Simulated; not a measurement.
# Bands by layer and vacuum level of bilayer TiSeS, part 2 of 3

Wanted: the bands by layer, the work function or ionisation potential, and valence spectra of bilayer TiSeS.

DFT, LDA, plane-wave PAW, default files, scalar-relativistic.

So far. Step 2 (The crystal that the slab is cut from): At this lattice the functional leaves a pressure of -5.2 GPa, which narrows the bands against the functional's own equilibrium. At the Fermi level the DOS is 0.41 states/eV a cell, and on the broadened curves Ti 3d holds 62 % of the total there.

## Step 3: Relaxation

System of this step: TiSeS. The cell holds 6 atoms: 2 Se, 2 Ti and 2 S. Its edges and angles: a = 3.488 Å, b = 3.488 Å, c = 24.102 Å, α = 90.0°, β = 90.0°, γ = 120.0°. It derives from TiSeS. How the cell was made: sheets cut from a layered crystal; 2 sheets. Regions: L1, 1 atom (1 Se); L2, 1 atom (1 Ti); L3, 1 atom (1 S); rest, 3 atoms (1 Se, 1 Ti and 1 S). Vacuum lies along c.

The cut or typed positions aren't at rest, and spectra shift with geometry, so the relaxation comes first. A dipole correction cancels the field between unlike faces. A dispersion term is on, which sets the spacing of the sheets. Its parameters are those fitted for PBE, a rough choice beside LDA, which binds strongly by itself.

Contents of input.yaml:

```yaml
crystal:
  lattice:
    - [3.48826798, 0.0, 0.0]
    - [-1.74413399, 3.020928686, 0.0]
    - [0.0, 0.0, 24.1022028627]
  atoms:
    - { symbol: Se, position: [0.666666667, 0.333333333, 0.688825123] }
    - { symbol: Ti, position: [0.333333333, 0.666666667, 0.622848062] }
    - { symbol: S, position: [0.0, 0.0, 0.567661546] }
    - { symbol: Se, position: [0.666666667, 0.333333333, 0.432338454] }
    - { symbol: Ti, position: [0.333333333, 0.666666667, 0.366361392] }
    - { symbol: S, position: [0.0, 0.0, 0.311174877] }
kpoints:
  mp_grid: { grid: [12, 12, 1] }
scf:
  occupations: { method: fermi_dirac, width: 0.05 }
  n_extra_bands: 8
hamiltonian:
  xc: lda
  pseudopotentials: { kind: paw }
  dispersion: d3bj
output:
  forces: true
  write_potential: true
  volumetric_format: []
efield:
  axis: 3
  dipole_correction: true
relax:
  f_tol: 0.03
  max_steps: 45
```

Command:

```console
$ dft run input.yaml --threads 4 --pin off --max-ram 12288MiB --backend cpu --events-out ev --progress --plain --runs-dir out
```

Numbers of over 12 decimals in the logs are rounded to 6 here.

The program printed:

```text
Warning: the engine holds no damping parameters fitted to this dispersion correction and functional, so the run takes those fitted to pbe (hamiltonian.dispersion, under Limitations)
[...]
Crystal: 6 atoms, lattice volume = 253.984 Å³
Basis set: ecut = 420 eV, 4947 PW (Γ)
Bands: 42, of which v1, the nominal top of the filled ones, is band 34 counted from 1 (33 counted from 0)
Symmetry: 6 space group operations
[...]
k-points: 19 of 144 (time reversal used)
[...]
SCF iter   1: F=—  HF=-17415.475816 eV  |F-HF|=—  |Δ(HF+E_count)|=         —  Δρ=5.82e-3  dr2=6.44e-1  ethr=1.77e-3  p=0.043 e·Å  D=3.05e-2 V/Å  ΔV_dip=-0.74 eV  dr2_dipole=3.78e-1  V_vac-E_F(+/−)=5.51/6.25 eV  ⟨swp⟩=7.8  Hψ=3425  notcnv=0
efield: sawtooth ramp at fractional position 0.9500 (placed from the atoms, in the widest stretch of the axis that holds none; the zero of the levels goes with the place), width 0.1000; the density the first Hamiltonian is built on has a dipole p = 0.043 e·Å; the dipole correction subtracts the counter field D = 3.05e-2 V/Å, which shifts the + side's vacuum level by -0.74 eV against the − side's; the planar-averaged density in the ramp window peaks in size at 8.7e-5 e/Å³
[...]
SCF iter   2: F=—  HF=-17415.538890 eV  |F-HF|=—  |Δ(HF+E_count)|=   6.31e-2  Δρ=7.47e-3  dr2=8.64e-1  ethr=9.48e-4  p=-0.064 e·Å  D=-4.53e-2 V/Å  ΔV_dip=1.09 eV  dr2_dipole=4.15e-1  V_vac-E_F(+/−)=6.23/5.14 eV  ⟨swp⟩=2.9  Hψ=1315  notcnv=0  defer=7
[...]
SCF iter   8: F=-17415.430337 eV  HF=-17415.430336 eV  |F-HF|=8.69e-7  |Δ(HF+E_count)|=   1.58e-6  Δρ=1.72e-5  dr2=1.11e-6  ethr=3.31e-8  p=0.002 e·Å  D=1.29e-3 V/Å  ΔV_dip=-0.03 eV  dr2_dipole=5.67e-9  V_vac-E_F(+/−)=5.75/5.78 eV  ⟨swp⟩=11.1  Hψ=6663  notcnv=0
SCF 1 converged in 8 iterations: F = -17415.430337 eV  dr2 = 1.11e-6
[...]
relax step   1: F+E_penalty+E_count = -17415.43033688 eV  Δ(F+E_penalty+E_count) = +0.000e0 eV  max|allowed force component| = 5.646e-1 eV/Å  Δτ_max = 0.0000 Å  (8 SCF iters, dr2 threshold 2.25e-5 eV, accepted)
[...]
iter 1 solved again at ethr=5.35e-4 eV; its pass at ethr=3.10e-3 eV (dr2=3.64e-1 eV) is discarded
SCF iter   1: F=—  HF=-17415.606182 eV  |F-HF|=—  |Δ(HF+E_count)|=         —  Δρ=1.09e-2  dr2=3.69e-1  ethr=5.35e-4  p=0.002 e·Å  D=1.29e-3 V/Å  ΔV_dip=-0.03 eV  dr2_dipole=5.70e-3  V_vac-E_F(+/−)=5.73/5.76 eV  ⟨swp⟩=1.6  Hψ=3321  notcnv=0
efield: sawtooth ramp at fractional position 0.9500 (handed on by an earlier solve), width 0.1000; the density the first Hamiltonian is built on has a dipole p = 0.002 e·Å; the dipole correction subtracts the counter field D = 1.29e-3 V/Å, which shifts the + side's vacuum level by -0.03 eV against the − side's; the planar-averaged density in the ramp window peaks in size at 6.4e-6 e/Å³
[...]
SCF iter   2: F=—  HF=-17415.750636 eV  |F-HF|=—  |Δ(HF+E_count)|=   1.44e-1  Δρ=9.54e-3  dr2=1.97e0  ethr=5.35e-4  p=0.002 e·Å  D=1.47e-3 V/Å  ΔV_dip=-0.04 eV  dr2_dipole=7.52e-4  V_vac-E_F(+/−)=5.06/5.09 eV  ⟨swp⟩=4.1  Hψ=1565  notcnv=0  recentre
[...]
SCF iter   7: F=-17415.547942 eV  HF=-17415.547944 eV  |F-HF|=1.75e-6  |Δ(HF+E_count)|=   3.71e-5  Δρ=7.74e-5  dr2=7.72e-6  ethr=2.93e-8  p=-0.003 e·Å  D=-1.83e-3 V/Å  ΔV_dip=0.04 eV  dr2_dipole=5.03e-7  V_vac-E_F(+/−)=5.73/5.69 eV  ⟨swp⟩=10.9  Hψ=7429  notcnv=0
SCF 2 converged in 7 iterations: F = -17415.547942 eV  dr2 = 7.72e-6
  Residual-converged pass: ⟨swp⟩=1.1  Hψ=875  notcnv=0  max |occ|·‖R‖ = 6.9e-9 eV (tolerance 1.0e-8 eV)  dr2=7.72e-6  dr2_onsite=1.49e-6  max |Δocc| = 6.1e-12
[...]
relax step   2: F+E_penalty+E_count = -17415.54794212 eV  Δ(F+E_penalty+E_count) = -1.176e-1 eV  max|allowed force component| = 2.946e-1 eV/Å  Δτ_max = 0.1941 Å  (7 SCF iters, dr2 threshold 1.99e-5 eV, accepted)
[...]
SCF iter   8: F=-17415.649248 eV  HF=-17415.649249 eV  |F-HF|=1.34e-6  |Δ(HF+E_count)|=   7.74e-7  Δρ=2.57e-5  dr2=1.91e-6  ethr=7.98e-9  p=-0.004 e·Å  D=-2.94e-3 V/Å  ΔV_dip=0.07 eV  dr2_dipole=2.03e-8  V_vac-E_F(+/−)=5.75/5.68 eV  ⟨swp⟩=10.0  Hψ=6487  notcnv=0
SCF 3 converged in 8 iterations: F = -17415.649248 eV  dr2 = 1.91e-6
relax step   3: F+E_penalty+E_count = -17415.64924771 eV  Δ(F+E_penalty+E_count) = -1.013e-1 eV  max|allowed force component| = 8.600e-2 eV/Å  Δτ_max = 0.1949 Å  (8 SCF iters, dr2 threshold 5.42e-6 eV, accepted)
[...]
relax step   4: F+E_penalty+E_count = -17415.63057164 eV  Δ(F+E_penalty+E_count) = +1.868e-2 eV  max|allowed force component| = 3.170e-1 eV/Å  Δτ_max = 0.1923 Å  (9 SCF iters, rejected (line search))
[...]
relax step   5: F+E_penalty+E_count = -17415.66316330 eV  Δ(F+E_penalty+E_count) = -1.392e-2 eV  max|allowed force component| = 9.783e-2 eV/Å  Δτ_max = 0.0934 Å  (9 SCF iters, accepted)
SCF iter   1: F=—  HF=-17415.663974 eV  |F-HF|=—  |Δ(HF+E_count)|=         —  Δρ=4.14e-4  dr2=6.05e-4  ethr=1.14e-5  p=-0.004 e·Å  D=-2.92e-3 V/Å  ΔV_dip=0.07 eV  dr2_dipole=2.58e-6  V_vac-E_F(+/−)=5.74/5.67 eV  ⟨swp⟩=2.1  Hψ=1550  notcnv=0  defer=2
[...]
SCF iter   7: F=-17415.663983 eV  HF=-17415.663983 eV  |F-HF|=8.91e-9  |Δ(HF+E_count)|=   1.88e-8  Δρ=2.08e-6  dr2=1.37e-8  ethr=1.47e-10  p=-0.004 e·Å  D=-2.86e-3 V/Å  ΔV_dip=0.07 eV  dr2_dipole=1.19e-9  V_vac-E_F(+/−)=5.74/5.67 eV  ⟨swp⟩=10.0  Hψ=5228  notcnv=0
SCF 6 converged in 7 iterations: F = -17415.663983 eV  dr2 = 1.37e-8
relax step   6: F+E_penalty+E_count = -17415.66398259 eV  Δ(F+E_penalty+E_count) = -8.193e-4 eV  max|allowed force component| = 4.802e-3 eV/Å  Δτ_max = 0.0115 Å  (7 SCF iters, accepted)
NSCF: frozen V_eff on 19 k-points
the band table was solved once a step of the walk had ended and its energy, with any forces and stress, was formed, with the checks that follow a solve (3726 applications of the Hamiltonian). They found nothing against the state; the energy, forces and stress were not computed again (output.eigenvalues in the input reference)
WARN: The output density's exchange-correlation potential varies sharply where the density is thin. Do not read a vacuum level from v_tot or v_xc, or from such a field of the output density. On a cell that repeats whose density bears no net charge and no dipole along the vacuum's axis use v_es (v_loc + v_h of the components); under efield.dipole_correction with no amplitude use v_es + v_field, which holds any externa [...]
SCF converged after 7 iterations
Free energy (F): -17415.663983 eV
[...]
Internal energy: -17415.656081 eV  (E = F + TS)
E sigma→0 (E₀):  -17415.660032 eV
Entropy (-TS):   -0.007901 eV (-1.317 meV/atom)
Fermi energy:    1.184716 eV
Dipole field:    D = -0.002897 V/Å  (p = -0.004067 e·Å, saw-weighted, corrected)
Work function:   Φ+ = 5.7439 eV   Φ− = 5.6741 eV
Levels:          The Fermi level and band energies are counted from a zero that moves with the ramp; work functions are not
[...]
--- Forces (eV/Å), atoms counted from 1 ---
  atom   1  Se     0.00000000    -0.00000000     0.00150044
  atom   2  Ti     0.00000000     0.00000000    -0.00480591
  atom   3  S      0.00000000     0.00000000     0.00425831
  atom   4  Se     0.00000000    -0.00000000    -0.00314949
  atom   5  Ti     0.00000000     0.00000000     0.00309810
  atom   6  S      0.00000000     0.00000000    -0.00092193
  max |Σ_I F_I| component: 2.05e-5 eV/Å
--- Band table (eV; the first three rows and the last of 19) ---
  k-point 0: bands = [... 30 lower, 1.2443, 1.2443, 1.4405, 1.4405, 1.5117, 1.5117, 1.5233, 1.5233, ... 4 higher]
  k-point 1: bands = [... 30 lower, 0.6602, 0.7721, 0.8446, 0.9703, 1.6723, 1.7367, 1.9230, 2.0110, ... 4 higher]
  k-point 2: bands = [... 30 lower, -0.0209, 0.2797, 0.5041, 0.7793, 1.6311, 1.6705, 2.3139, 2.4095, ... 4 higher]
  k-point 18: bands = [... 30 lower, -1.2397, -1.2283, -0.9644, -0.9263, 2.0393, 2.0935, 2.4245, 2.5879, ... 4 higher]
--- Relaxed structure (6 steps of the walk, 5 accepted, 0 SCFs on fresh bases) ---
  F+E_penalty+E_count = -17415.66398259 eV   max|allowed force component| = 4.802e-3 eV/Å
  atoms:
    - { symbol: Se, position: [0.666667, 0.333333, 0.669858] }
    - { symbol: Ti, position: [0.333333, 0.666667, 0.605288] }
    - { symbol: S, position: [-1.3799247010900193e-17, 0, 0.552083] }
    - { symbol: Se, position: [0.666667, 0.333333, 0.447915] }
    - { symbol: Ti, position: [0.333333, 0.666667, 0.383497] }
    - { symbol: S, position: [1.717846540434977e-17, 0, 0.330568] }
```

Elapsed: 13 s, on 4 threads of Intel Xeon 6975P-C (Granite Rapids), shared host; peak memory 0.68 GiB.

Step by step:

| step | energy less that of the first step (eV) | largest force component (eV/Å) |
| --- | --- | --- |
| 1 | 0.0000 | 0.5646 |
| 2 | -0.1176 | 0.2946 |
| 3 | -0.2189 | 0.0860 |
| 4 | -0.2002 | 0.3170 |
| 5 | -0.2328 | 0.0978 |
| 6 | -0.2336 | 0.0048 |

Relaxation step 4 was tried and not accepted.

Forces are held to the 6 operations that the run works with; a distortion that breaks them can't arise in this run.

The atoms that moved most (Å):

| atom | dx | dy | dz | length |
| --- | --- | --- | --- | --- |
| S6 | 0.000 | 0.000 | 0.467 | 0.467 |
| Se1 | 0.000 | 0.000 | -0.457 | 0.457 |
| Ti2 | 0.000 | 0.000 | -0.423 | 0.423 |
| Ti5 | 0.000 | 0.000 | 0.413 | 0.413 |
| S3 | 0.000 | 0.000 | -0.375 | 0.375 |
| Se4 | 0.000 | 0.000 | 0.375 | 0.375 |

Final coordinates:

```xyz
6
Lattice="3.4883 0.0000 0.0000 -1.7441 3.0209 0.0000 0.0000 0.0000 24.1022" Properties=species:S:1:pos:R:3
Se    1.7441    1.0070   16.1451
Ti    0.0000    2.0140   14.5888
S     0.0000    0.0000   13.3064
Se    1.7441    1.0070   10.7957
Ti    0.0000    2.0140    9.2431
S     0.0000    0.0000    7.9674
```

This step gave:

- free energy: -17415.6640 eV
- energy at zero smearing: -17415.6600 eV
- smearing term TS: 0.007901 eV
- Fermi energy: 1.185 eV
- work function, upper face: 5.743 eV
- work function, lower face: 5.674 eV

The relaxation ends 39 meV an atom lower, with a largest force component of 0.0048 eV/Å.

## Step 4: Layer-resolved bands, DOS and potential

This is the main run. States are solved along the surface zone's path and weighed by where they lie along the normal, since photoemission sees the top layers.

Contents of input.yaml:

```yaml
crystal:
  lattice:
    - [3.4882679801, 0.0, 0.0]
    - [-1.74413399, 3.0209286859, 0.0]
    - [0.0, 0.0, 24.1022028627]
  atoms:
    - { symbol: Se, position: [0.6666666667, 0.3333333333, 0.669858369] }
    - { symbol: Ti, position: [0.3333333333, 0.6666666667, 0.6052879681] }
    - { symbol: S, position: [0.0, 0.0, 0.5520829292] }
    - { symbol: Se, position: [0.6666666667, 0.3333333333, 0.4479149549] }
    - { symbol: Ti, position: [0.3333333333, 0.6666666667, 0.3834967809] }
    - { symbol: S, position: [0.0, 0.0, 0.3305684518] }
kpoints:
  mp_grid: { grid: [12, 12, 1] }
scf:
  occupations: { method: fermi_dirac, width: 0.05 }
  n_extra_bands: 8
hamiltonian:
  xc: lda
  pseudopotentials: { kind: paw }
output:
  forces: true
  write_potential: true
  volumetric_format: []
  efg: { contact_densities: true }
  dos:
    projected: true
    de: 0.05
    e_range: [-30, 12]
    method: { smearing: { sigma: 0.15, scheme: gaussian } }
  eigenstates:
    kpoints:
      - [0.33333333, 0.33333333, 0.0]
      - [0.31666667, 0.31666667, 0.0]
      - [0.3, 0.3, 0.0]
      - [0.28333333, 0.28333333, 0.0]
      - [0.26666667, 0.26666667, 0.0]
      - [0.25, 0.25, 0.0]
      # [... 40 more points ...]
      - [0.36666667, 0.26666667, 0.0]
      - [0.35, 0.3, 0.0]
    e_range: [-8.0, 4.0]
    unfold:
      supercell_matrix: [[1, 0, 0], [0, 1, 0], [0, 0, 1]]
      layers:
        axis: 3
        edges: [0.164609, 0.420973, 0.421073, 0.578585, 0.578685, 0.835818]
efield:
  axis: 3
  dipole_correction: true
```

The program printed:

```text
[...]
Crystal: 6 atoms, lattice volume = 253.984 Å³
Basis set: ecut = 420 eV, 4947 PW (Γ)
Bands: 42, of which v1, the nominal top of the filled ones, is band 34 counted from 1 (33 counted from 0)
Symmetry: 6 space group operations
[...]
k-points: 19 of 144 (time reversal used)
[...]
SCF iter   1: F=—  HF=-17413.515423 eV  |F-HF|=—  |Δ(HF+E_count)|=         —  Δρ=4.66e-3  dr2=2.17e-1  ethr=1.77e-3  p=0.015 e·Å  D=1.05e-2 V/Å  ΔV_dip=-0.25 eV  dr2_dipole=9.97e-2  V_vac-E_F(+/−)=5.59/5.84 eV  ⟨swp⟩=8.7  Hψ=3489  notcnv=0
[...]
SCF iter   9: F=-17413.497428 eV  HF=-17413.497428 eV  |F-HF|=3.72e-8  |Δ(HF+E_count)|=   2.71e-7  Δρ=3.06e-6  dr2=1.87e-8  ethr=1.47e-10  p=-0.004 e·Å  D=-2.86e-3 V/Å  ΔV_dip=0.07 eV  dr2_dipole=1.24e-9  V_vac-E_F(+/−)=5.74/5.67 eV  ⟨swp⟩=11.5  Hψ=5774  notcnv=0
SCF 1 converged in 9 iterations: F = -17413.497428 eV  dr2 = 1.87e-8
[...]
efield: sawtooth ramp at fractional position 0.9502 (kept from the solve that this one continues, or follows in the run), width 0.1000; the density the first Hamiltonian is built on has a dipole p = -0.004 e·Å; the dipole correction subtracts the counter field D = -2.86e-3 V/Å, which shifts the + side's vacuum level by +0.07 eV against the − side's; the planar-averaged density in the ramp window peaks in size at 9.3e-6 e/Å³
[...]
SCF converged after 9 iterations
Free energy (F): -17413.497428 eV
[...]
Internal energy: -17413.489526 eV  (E = F + TS)
E sigma→0 (E₀):  -17413.493477 eV
Entropy (-TS):   -0.007902 eV (-1.317 meV/atom)
Fermi energy:    1.184697 eV
Dipole field:    D = -0.002817 V/Å  (p = -0.003954 e·Å, saw-weighted, corrected)
Work function:   Φ+ = 5.7427 eV   Φ− = 5.6748 eV
[...]
--- Forces (eV/Å), atoms counted from 1 ---
  atom   1  Se     0.00000000     0.00000000     0.12083227
  atom   2  Ti     0.00000000     0.00000000     0.09106396
  atom   3  S     -0.00000000     0.00000000     0.03664745
  atom   4  Se     0.00000000    -0.00000000    -0.04922708
  atom   5  Ti     0.00000000     0.00000000    -0.09662892
  atom   6  S     -0.00000000     0.00000000    -0.10275627
  max |Σ_I F_I| component: 6.86e-5 eV/Å
[...]
atom   1  Se V_zz =    -9.728949   η = 0.0000   by run symmetry: allowed
            electrostatic potential = -4702.930217 V   contact ρ = 261630.381375 e/Å³
  atom   2  Ti V_zz =    -2.031663   η = 0.0000   by run symmetry: allowed
            electrostatic potential = -2518.197167 V   contact ρ = 56419.880284 e/Å³
  atom   3  S  V_zz =    +0.803367   η = 0.0000   by run symmetry: allowed
            electrostatic potential = -1626.898757 V   contact ρ = 19605.802842 e/Å³
  atom   4  Se V_zz =    -6.254256   η = 0.0000   by run symmetry: allowed
            electrostatic potential = -4702.778381 V   contact ρ = 261631.193528 e/Å³
  atom   5  Ti V_zz =    -1.874628   η = 0.0000   by run symmetry: allowed
            electrostatic potential = -2518.144366 V   contact ρ = 56420.034510 e/Å³
  atom   6  S  V_zz =    -0.889923   η = 0.0000   by run symmetry: allowed
            electrostatic potential = -1627.052862 V   contact ρ = 19605.284932 e/Å³
--- Band table (eV; the first three rows and the last of 19) ---
  k-point 0: bands = [... 30 lower, 1.2443, 1.2443, 1.4405, 1.4405, 1.5116, 1.5116, 1.5233, 1.5233, ... 4 higher]
  k-point 1: bands = [... 30 lower, 0.6602, 0.7721, 0.8446, 0.9703, 1.6723, 1.7367, 1.9230, 2.0110, ... 4 higher]
  k-point 2: bands = [... 30 lower, -0.0209, 0.2797, 0.5041, 0.7793, 1.6311, 1.6705, 2.3139, 2.4095, ... 4 higher]
  k-point 18: bands = [... 30 lower, -1.2397, -1.2283, -0.9644, -0.9263, 2.0392, 2.0936, 2.4245, 2.5879, ... 4 higher]
```

Elapsed: 7.7 s, on 4 threads; peak memory 0.87 GiB; 29 s of CPU time.

This step gave:

- free energy: -17413.4974 eV
- energy at zero smearing: -17413.4935 eV
- smearing term TS: 0.007902 eV
- share of occupied states in no projected shell: 0.009 of the occupied states in the window
- DOS at the Fermi level: 0.9979 states/eV/cell

A(k,E), total over k along the path and E. Zero: Fermi level.

Ten even steps from '0' (0.0 eV⁻¹) to '9' (8.9 eV⁻¹), each cell a mean:
```
111222111000000011100000000111
000001111100000011111000000000
444444333221112234444444444444
444433334432223443222333333444
222333333455455322110000123322
000000001115962122233333321000
000000001246355321000111000000
000000222341113333221000000000
000023234310001323434443310000
112322322211111220122122233211
553333122000100022011222233455
444333332222222224444444444444
222443333345454322322333344222
123223322210001222232111111321
432233332111111122321111112234
544432110000000001122111112245
111110001111111111112211112321
000000000000000000000122221000
000000000000000000000000000000
000000000000000000000000000000
000000000000000000000000000000
000000000000000000000000000000
```
Columns: k along the path (Å⁻¹) from 0 to 2.84; rows upwards: E (eV) from -7.7 to 2.76.

A(k,E), top over k along the path and E. Zero: Fermi level.

Ten even steps from '0' (0.01 eV⁻¹) to '9' (3.37 eV⁻¹), each cell a mean:
```
111222111000000011100000000111
111111111100000011111110000111
555555433221112234555555555555
555433444432223443323333333455
222333333456565432110000123322
000000001115962112222222211000
000000001255355321000001000000
000000122431113343321110000000
000022234310001323444444310000
112322322211111220122122343211
543333122000100021001222234345
344432221111221113322222234443
222223322233333222322222222222
222123212210001221133211111122
332222222111111122211111112223
222211110000000000111111111122
000000001110001110001100011110
000000000000000000000011110000
000000000000000000000000000000
000000000000000000000000000000
000000000000000000000000000000
000000000000000000000000000000
```
Columns: k along the path (Å⁻¹) from 0 to 2.84; rows upwards: E (eV) from -7.7 to 2.76.

A(k,E), middle over k along the path and E. Zero: Fermi level.

Ten even steps from '0' (0.01 eV⁻¹) to '9' (2.44 eV⁻¹), each cell a mean:
```
000111111000000000000000000000
000000011000000000000000000000
111122222222122222221110011111
111111223322222322110000001111
011111112244344211100000011110
000000000015952111222222210000
000000001257466321000000000000
000000232451114443321110000000
000124335520001434544554310000
113432323211111221122222343211
664344233000100022112222234566
444433442222222235554455444444
222444433345454333333445555322
134322222210001222222111112431
443234332111111123321111122344
986654321000000012343211112369
233321112221111221124521235642
000000000001110000000245542000
000000000000000000000000000000
000000000000000000000000000000
000000000000000000000000000000
000000000000000000000000000000
```
Columns: k along the path (Å⁻¹) from 0 to 2.84; rows upwards: E (eV) from -7.7 to 2.76.

A(k,E), bottom over k along the path and E. Zero: Fermi level.

Ten even steps from '0' (0.01 eV⁻¹) to '9' (3.15 eV⁻¹), each cell a mean:
```
112222211100000012110000000111
111111111100000011111100000111
555565543321112234555555555555
666544444443334544333444444566
333344444566466432111111123433
000000111125962223343333321000
000000001245354211001111000000
000000121331013332211000000000
000012223310001223322222210000
112221211111111110121111222211
443222121000100011011211223344
443334433223332334455556544444
122553334466666433222333445321
123223443311111233333111111321
532234332222222223332111111235
444432110000000001122211122234
011100001111011110012211112210
000000000000000000000022210000
000000000000000000000000000000
000000000000000000000000000000
000000000000000000000000000000
000000000000000000000000000000
```
Columns: k along the path (Å⁻¹) from 0 to 2.84; rows upwards: E (eV) from -7.7 to 2.76.

[end of part 2 of 3]

[Logs are printed without paths, hosts, clocks, repeated set-up lines and the standing remarks that a program may print on its own settings, such as how far it seeks lower states.]

[Hosts, paths, dates, database ids (printed as entryN), source tags and the programs' standing remarks are cut or masked in the printed files.]

[Maps of the electrostatic potential energy from the program leave out the sawtooth potential of an applied field or a dipole correction, so their vacuum need not be flat; work functions include it.]
